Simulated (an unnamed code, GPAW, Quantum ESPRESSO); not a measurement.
# Ba2BiSb2: valence-band photoemission, part 4 of 8

Aim: the valence spectrum of Ba2BiSb2 from He I to hard X-rays, and which orbitals make each feature.

unnamed code, Quantum ESPRESSO 7.5 and GPAW 26.7.0; DFT, PBE, plane-wave PAW, default files, scalar-relativistic (the session's first sound run).

So far. Step 2 (Self-consistent run, DOS and bands): At the Fermi level the DOS is 2.31 states/eV a cell. Step 4 (The same cell in Quantum ESPRESSO): The run ends at a pressure of 0.90 GPa, with forces up to 0.061 eV/Å.

## (5) Quantum ESPRESSO: denser mesh

Level of this step: DFT, PBE, plane waves, ultrasoft GBRV pseudopotentials, scalar-relativistic (Quantum ESPRESSO).

The levels for the density of states are solved on the fixed potential, without another SCF cycle.

Input file nscf.in:

```
&control
  calculation = 'nscf'
  prefix = 'pes'
  outdir = './tmp'
  pseudo_dir = './pp'
  verbosity = 'high'
/
&system
  ibrav = 0
  nat = 5
  ntyp = 3
  ecutwfc = 40.0
  ecutrho = 200.0
  occupations = 'smearing'
  nbnd = 47
  smearing = 'fd'
  degauss = 0.00367
/
&electrons
  conv_thr = 5e-09
  mixing_beta = 0.5
  electron_maxstep = 120
  diago_full_acc = .true.
/
ATOMIC_SPECIES
Bi 208.9804 bi_pbe_v1.uspp.F.UPF
Ba 137.3270 ba_pbe_v1.uspp.F.UPF
Sb 121.7600 sb_pbe_v1.4.uspp.F.UPF
CELL_PARAMETERS angstrom
 -2.401300000 3.843900000 4.950000000
 2.401300000 -3.843900000 4.950000000
 2.401300000 3.843900000 -4.950000000
ATOMIC_POSITIONS crystal
Bi 0.000000000 0.000000000 0.000000000
Ba 0.279790000 0.779790000 0.500000000
Ba 0.720210000 0.220210000 0.500000000
Sb 0.298400000 0.500000000 0.798400000
Sb 0.701600000 0.500000000 0.201600000
K_POINTS automatic
12 12 12 0 0 0
```

Started as:

```sh
$ OMP_NUM_THREADS=1 mpirun -n 4 pw.x -nk 4 -in nscf.in > nscf.out
```

Log:

```text
[banner, memory and clock lines left out]
Program PWSCF v.7.5 starts

          URL

     Atomic positions and unit cell read from directory:
     ./tmp/pes.save/

     Message from routine setup:
     using ibrav=0 with symmetry is DISCOURAGED, use correct ibrav instead

     G-vector sticks info

     bravais-lattice index     =            0
     lattice parameter (alat)  =      12.6829  a.u.
     unit-cell volume          =    1233.3328 (a.u.)^3
     number of atoms/cell      =            5
     number of atomic types    =            3
     number of electrons       =        65.00
     number of Kohn-Sham states=           47
     kinetic-energy cutoff     =      40.0000  Ry
     charge density cutoff     =     200.0000  Ry
     Exchange-correlation=  SLA  PW   PBX  PBC
                           (   1   4   3   4   0   0   0)

     celldm(1)=  12.682908  celldm(2)=   0.000000  celldm(3)=   0.000000
     celldm(4)=   0.000000  celldm(5)=   0.000000  celldm(6)=   0.000000

     crystal axes: (cart. coord. in units of alat)
               a(1) = (  -0.357789   0.572733   0.737539 )
               a(2) = (   0.357789  -0.572733   0.737539 )
               a(3) = (   0.357789   0.572733  -0.737539 )

     reciprocal axes: (cart. coord. in units 2 pi/alat)
               b(1) = (  0.000000  0.873007  0.677930 )
               b(2) = (  1.397473 -0.000000  0.677930 )
               b(3) = (  1.397473  0.873007  0.000000 )

     PseudoPot. # 1 for Bi read from file:
     ./pp/bi_pbe_v1.uspp.F.UPF
     Pseudo is Ultrasoft + core correction, Zval = 15.0
     Generated by new atomic code, or converted to UPF format
     Using radial grid of  899 points,  6 beta functions with:
                l(1) =   0
                l(2) =   0
                l(3) =   1
                l(4) =   1
                l(5) =   2
                l(6) =   2
     Q(r) pseudized with  6 coefficients,  rinner =    1.000   1.000   1.000
                                                       1.000   1.000

     PseudoPot. # 2 for Ba read from file:
     ./pp/ba_pbe_v1.uspp.F.UPF
     Pseudo is Ultrasoft + core correction, Zval = 10.0
     Generated by new atomic code, or converted to UPF format
     Using radial grid of  907 points,  7 beta functions with:
                l(1) =   0
                l(2) =   0
                l(3) =   1
                l(4) =   1
                l(5) =   2
                l(6) =   2
                l(7) =   3
     Q(r) pseudized with  6 coefficients,  rinner =    1.700   1.700   1.700
                                                       1.700   1.700   1.700
                                                       1.700

     PseudoPot. # 3 for Sb read from file:
     ./pp/sb_pbe_v1.4.uspp.F.UPF
     Pseudo is Ultrasoft + core correction, Zval = 15.0
     Generated by new atomic code, or converted to UPF format
     Using radial grid of  891 points,  6 beta functions with:
                l(1) =   0
                l(2) =   0
                l(3) =   1
                l(4) =   1
                l(5) =   2
                l(6) =   2
     Q(r) pseudized with  8 coefficients,  rinner =    1.350   1.350   1.350
                                                       1.350   1.350

     atomic species   valence    mass     pseudopotential
     Bi               15.00   208.98040     Bi( 1.00)
     Ba               10.00   137.32700     Ba( 1.00)
     Sb               15.00   121.76000     Sb( 1.00)

      8 Sym. Ops., with inversion, found

                                    s                        frac. trans.

      isym =  1     identity

 cryst.   s( 1) = (     1          0          0      )
                  (     0          1          0      )
                  (     0          0          1      )

 cart.    s( 1) = (  1.0000000  0.0000000 -0.0000000 )
                  (  0.0000000  1.0000000  0.0000000 )
                  ( -0.0000000  0.0000000  1.0000000 )

      isym =  2     180 deg rotation - cart. axis [0,0,1]

 cryst.   s( 2) = (     0          1          0      )
                  (     1          0          0      )
                  (    -1         -1         -1      )

 cart.    s( 2) = ( -1.0000000 -0.0000000 -0.0000000 )
                  ( -0.0000000 -1.0000000  0.0000000 )
                  (  0.0000000 -0.0000000  1.0000000 )

      isym =  3     180 deg rotation - cart. axis [0,1,0]

 cryst.   s( 3) = (     0          0          1      )
                  (    -1         -1         -1      )
                  (     1          0          0      )

 cart.    s( 3) = ( -1.0000000  0.0000000  0.0000000 )
                  ( -0.0000000  1.0000000 -0.0000000 )
                  (  0.0000000  0.0000000 -1.0000000 )

      isym =  4     180 deg rotation - cart. axis [1,0,0]

 cryst.   s( 4) = (    -1         -1         -1      )
                  (     0          0          1      )
                  (     0          1          0      )

 cart.    s( 4) = (  1.0000000 -0.0000000  0.0000000 )
                  (  0.0000000 -1.0000000 -0.0000000 )
                  ( -0.0000000 -0.0000000 -1.0000000 )

      isym =  5     inversion

 cryst.   s( 5) = (    -1          0          0      )
[...]
cart.    s( 5) = ( -1.0000000 -0.0000000  0.0000000 )
[...]
isym =  6     inv. 180 deg rotation - cart. axis [0,0,1]

 cryst.   s( 6) = (     0         -1          0      )
[...]
cart.    s( 6) = (  1.0000000  0.0000000  0.0000000 )
[...]
isym =  7     inv. 180 deg rotation - cart. axis [0,1,0]

 cryst.   s( 7) = (     0          0         -1      )
                  (     1          1          1      )
                  (    -1          0          0      )

 cart.    s( 7) = (  1.0000000 -0.0000000 -0.0000000 )
                  (  0.0000000 -1.0000000  0.0000000 )
                  ( -0.0000000 -0.0000000  1.0000000 )

      isym =  8     inv. 180 deg rotation - cart. axis [1,0,0]

 cryst.   s( 8) = (     1          1          1      )
                  (     0          0         -1      )
                  (     0         -1          0      )

 cart.    s( 8) = ( -1.0000000  0.0000000 -0.0000000 )
                  ( -0.0000000  1.0000000  0.0000000 )
                  (  0.0000000  0.0000000  1.0000000 )

   Cartesian axes

     site n.     atom                  positions (alat units)
         1        Bi     tau(   1) = (   0.0000000   0.0000000   0.0000000  )
         2        Ba     tau(   2) = (   0.3577886   0.0000000   0.4127123  )
         3        Ba     tau(   3) = (   0.0000000   0.5727329   0.3248271  )
         4        Sb     tau(   4) = (   0.3577886   0.3418070   0.0000000  )
[...]
13.4259  13.6715  13.7869  13.9824  14.4240  14.5873  14.6611

     occupation numbers
     1.0000   1.0000   1.0000   1.0000   1.0000   1.0000   1.0000   1.0000
[...]
0.0000   0.0000   0.0000   0.0000   0.0000   0.0000   0.0000

          k = 0.2329 0.1455 0.0000 (  5266 PWs)   bands (ev):

[...]
13.4769  13.4790  13.7973  13.9218  14.3219  14.5707  14.6378

     occupation numbers
[...]
0.0000   0.0000   0.0000   0.0000   0.0000   0.0000   0.0000

          k = 0.3494 0.2183 0.0000 (  5271 PWs)   bands (ev):

[...]
13.3606  13.7534  13.7558  14.1529  14.5057  14.7600  14.8185

     occupation numbers
[...]
0.0000   0.0000   0.0000   0.0000   0.0000   0.0000   0.0000

          k = 0.4658 0.2910 0.0000 (  5285 PWs)   bands (ev):

[...]
13.4333  13.7812  14.0894  14.3250  14.6788  14.9649  15.0599

     occupation numbers
[...]
0.0000   0.0000   0.0000   0.0000   0.0000   0.0000   0.0000

          k = 0.5823 0.3638 0.0000 (  5281 PWs)   bands (ev):

[...]
13.8778  13.9045  13.9426  14.6444  14.7368  15.0619  15.1729

     occupation numbers
[...]
0.0000   0.0000   0.0000   0.0000   0.0000   0.0000   0.0000

          k =-0.6987-0.4365 0.0000 (  5298 PWs)   bands (ev):

[...]
13.7441  14.0227  14.0565  14.7061  14.7437  15.1104  15.1803

     occupation numbers
[...]
0.0000   0.0000   0.0000   0.0000   0.0000   0.0000   0.0000

          k = 0.1165-0.0000 0.0565 (  5262 PWs)   bands (ev):

[...]
13.4303  13.6580  13.7579  14.2497  14.2770  14.5190  14.7665

     occupation numbers
[...]
0.0000   0.0000   0.0000   0.0000   0.0000   0.0000   0.0000

          k = 0.2329 0.0728 0.0565 (  5270 PWs)   bands (ev):

[...]
occupation numbers
[...]
k = 0.3494 0.1455 0.0565 (  5269 PWs)   bands (ev):

[...]
occupation numbers
[...]
k = 0.4658 0.2183 0.0565 (  5285 PWs)   bands (ev):

[...]
occupation numbers
[...]
k = 0.5823 0.2910 0.0565 (  5278 PWs)   bands (ev):

[...]
occupation numbers
[...]
k = 0.6987 0.3638 0.0565 (  5277 PWs)   bands (ev):

[...]
occupation numbers
[...]
k =-0.5823-0.4365 0.0565 (  5282 PWs)   bands (ev):

[...]
occupation numbers
[...]
k =-0.4658-0.3638 0.0565 (  5289 PWs)   bands (ev):

[...]
occupation numbers
[...]
k =-0.3494-0.2910 0.0565 (  5265 PWs)   bands (ev):

[...]
occupation numbers
[...]
k =-0.2329-0.2183 0.0565 (  5262 PWs)   bands (ev):

[...]
k =-0.1165-0.1455 0.0565 (  5263 PWs)   bands (ev):

[...]
k =-0.0000-0.0728 0.0565 (  5267 PWs)   bands (ev):

[...]
k = 0.2329-0.0000 0.1130 (  5270 PWs)   bands (ev):

[...]
k = 0.3494 0.0728 0.1130 (  5265 PWs)   bands (ev):

[...]
k = 0.4658 0.1455 0.1130 (  5282 PWs)   bands (ev):

[...]
k = 0.5823 0.2183 0.1130 (  5279 PWs)   bands (ev):

[...]
k = 0.6987 0.2910 0.1130 (  5268 PWs)   bands (ev):

[...]
k = 0.8152 0.3638 0.1130 (  5281 PWs)   bands (ev):

[...]
k =-0.4658-0.4365 0.1130 (  5275 PWs)   bands (ev):

[...]
k =-0.3494-0.3638 0.1130 (  5265 PWs)   bands (ev):

[...]
k =-0.2329-0.2910 0.1130 (  5263 PWs)   bands (ev):

[...]
k =-0.1165-0.2183 0.1130 (  5259 PWs)   bands (ev):

[...]
k = 0.0000-0.1455 0.1130 (  5259 PWs)   bands (ev):

[...]
k = 0.1165-0.0728 0.1130 (  5255 PWs)   bands (ev):

[...]
k = 0.3494-0.0000 0.1695 (  5262 PWs)   bands (ev):

[...]
k =-0.3494-0.4365 0.1695 (  5269 PWs)   bands (ev):

[...]
k =-0.2329-0.3638 0.1695 (  5252 PWs)   bands (ev):

[...]
k =-0.1165-0.2910 0.1695 (  5249 PWs)   bands (ev):

[...]
k = 0.0000-0.2183 0.1695 (  5247 PWs)   bands (ev):

[...]
9.2662  10.0819  10.4923  11.0203  11.8489  12.3663  
[... cut ...]
.0000   1.0000   1.0000   1.0000   1.0000   1.0000   1.0000   1.0000
[...]
k = 0.8152 0.4365 0.2825 (  5261 PWs)   bands (ev):

[...]
k = 0.9316 0.5093 0.2825 (  5270 PWs)   bands (ev):

[...]
k = 0.0000-0.0728 0.2825 (  5268 PWs)   bands (ev):

[...]
k = 0.1165 0.0000 0.2825 (  5269 PWs)   bands (ev):

[...]
k = 0.6987 0.2910 0.3390 (  5268 PWs)   bands (ev):

[...]
k = 0.8152 0.3638 0.3390 (  5260 PWs)   bands (ev):

[...]
k = 0.9316 0.4365 0.3390 (  5278 PWs)   bands (ev):

[...]
k =-0.0000-0.1455 0.3390 (  5266 PWs)   bands (ev):

[...]
k = 0.1165-0.0728 0.3390 (  5275 PWs)   bands (ev):

[...]
k = 0.2329 0.0000 0.3390 (  5268 PWs)   bands (ev):

[...]
k = 0.0000-0.2183 0.3955 (  5267 PWs)   bands (ev):

[...]
occupation numbers
[...]
k = 0.1165-0.1455 0.3955 (  5270 PWs)   bands (ev):

[...]
occupation numbers
[...]
k = 0.2329-0.0728 0.3955 (  5275 PWs)   bands (ev):

[...]
occupation numbers
[...]
k = 0.3494 0.0000 0.3955 (  5276 PWs)   bands (ev):

[...]
occupation numbers
[...]
k =-1.3975-0.2910-0.2260 (  5269 PWs)   bands (ev):

[...]
occupation numbers
[...]
0.0000   0.0000   0.0000   0.0000   0.0000   0.0000   0.0000

          k =-1.2810-0.2183-0.2260 (  5273 PWs)   bands (ev):

[...]
12.8781  13.6051  13.9331  14.1956  14.3389  14.9582  15.4850

     occupation numbers
[...]
0.0000   0.0000   0.0000   0.0000   0.0000   0.0000   0.0000

          k =-1.1646-0.1455-0.2260 (  5273 PWs)   bands (ev):

[...]
13.0599  13.7225  13.9441  14.2575  14.6438  14.8730  15.4396

     occupation numbers
[...]
0.0000   0.0000   0.0000   0.0000   0.0000   0.0000   0.0000

          k =-1.0481-0.0728-0.2260 (  5270 PWs)   bands (ev):

[...]
0.4695   1.3474   5.5673   6.5294   6.9692   7.8253   8.1314   8.5135
     9.6346  10.4672  11.1897  11.6190  11.8136  12.0481  12.3329  12.8471
    13.0510  13.5238  13.7439  14.2510  14.8875  15.4143  15.6612

     occupation numbers
     1.0000   1.0000   1.0000   1.0000   1.0000   1.0000   1.0000   1.0000
     1.0000   1.0000   1.0000   1.0000   1.0000   1.0000   1.0000   1.0000
     1.0000   1.0000   1.0000   1.0000   1.0000   1.0000   1.0000   1.0000
     1.0000   1.0000   1.0000   1.0000   1.0000   1.0000   1.0000   1.0000
     0.0007   0.0000   0.0000   0.0000   0.0000   0.0000   0.0000   0.0000
     0.0000   0.0000   0.0000   0.0000   0.0000   0.0000   0.0000

          k =-0.9316 0.0000-0.2260 (  5267 PWs)   bands (ev):

   -19.2213 -19.1875 -19.1587 -19.1420 -19.1197 -19.0918 -19.0412 -19.0341
   -19.0238 -19.0146 -18.5950 -18.5831 -13.3272 -13.3267 -13.1877
```

Numbers from this step:

```
Fermi energy : 9.273 eV
```

(Part 4 of 8 ends here.)

[Logs are printed without paths, hosts, clocks, repeated set-up lines and the standing remarks that a program may print on its own settings, such as how far it seeks lower states.]

[Hosts, paths, dates, database ids (printed as entryN), source tags and the programs' standing remarks are cut or masked in the printed files.]

[Maps of the electrostatic potential energy from the unnamed code leave out the sawtooth potential of an applied field or a dipole correction, so their vacuum need not be flat; work functions include it.]

[Peak lists hold at most the 14 tallest peaks of each spectrum; further lines can be left out.]
